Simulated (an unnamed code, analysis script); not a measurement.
Entries from a set of simulations; values are calculated unless marked as measured.

**TlNiI3: anisotropy, cost against accuracy**

Symmetry: Pm-3m, No. 221, cubic system. The conventional cell has a = 5.536 Å, b = 5.536 Å, c = 5.536 Å, α = 90.00°, β = 90.00°, γ = 90.00°. Nearest to Ni lie 6 I at 2.77 Å. Nearest to Tl lie 12 I at 3.91 Å. Nearest to I lie 2 Ni at 2.77 Å. Invented: MnTlCl3 (Pm-3m) with I for Cl, Ni for Mn. Farther neighbours and most contacts between anions are not listed.

```xyz
5
Lattice="5.5365 0.0000 0.0000 0.0000 5.5365 0.0000 0.0000 0.0000 5.5365" Properties=species:S:1:pos:R:3 pbc="T T T"
Ni    2.7682    2.7682    2.7682
Tl    0.0000    0.0000    0.0000
I     0.0000    2.7682    2.7682
I     2.7682    2.7682    0.0000
I     2.7682    0.0000    2.7682
```

```
method                                                   : BLYP with U = 6 eV on Ni d, PAW (library files); spinors with self-consistent spin–orbit coupling, one run a direction (and 3 further levels or steps)
program                                                  : the unnamed code and analysis script 1
settings of one run                                      : cutoff 420 eV, 3×3×3 k-mesh, Fermi-Dirac occupations, smearing width 0.02 eV, starting moments 1.65 0 0 0 0 μB
cost                                                     : 11 runs, 18 min in all on 1 thread of Arm Neoverse V2, shared host (the runs of this entry)
notes                                                    : The structure was built from a prototype and need not be the compound’s stable phase. Only this order was carried on, and the real compound can order otherwise.
shell spin of Ni no. 1, moments [001]                    : 1.58 μB
orbital moment of Ni no. 1 along its axis, moments [001] : 0.15 μB
```

On Ni no. 1 the orbital moment is parallel to the spin and runs from 0.15 to 0.16 μB over directions and meshes. Between directions the runs differ in their moments or in the partial filling of levels by more than a turn of the moments should cause, so their energies are not subtracted and no easy axis is named.

[Logs and program files are shortened in this print: banners, set-up blocks, solver, clock and traceback lines can be left out without a mark of their own.]

[Logs are printed without paths, hosts, clocks, repeated set-up lines and the standing remarks that a program may print on its own settings, such as how far it seeks lower states.]

[Hosts, paths, dates, database ids (printed as entryN), source tags and the programs' standing remarks are cut or masked in the printed files.]
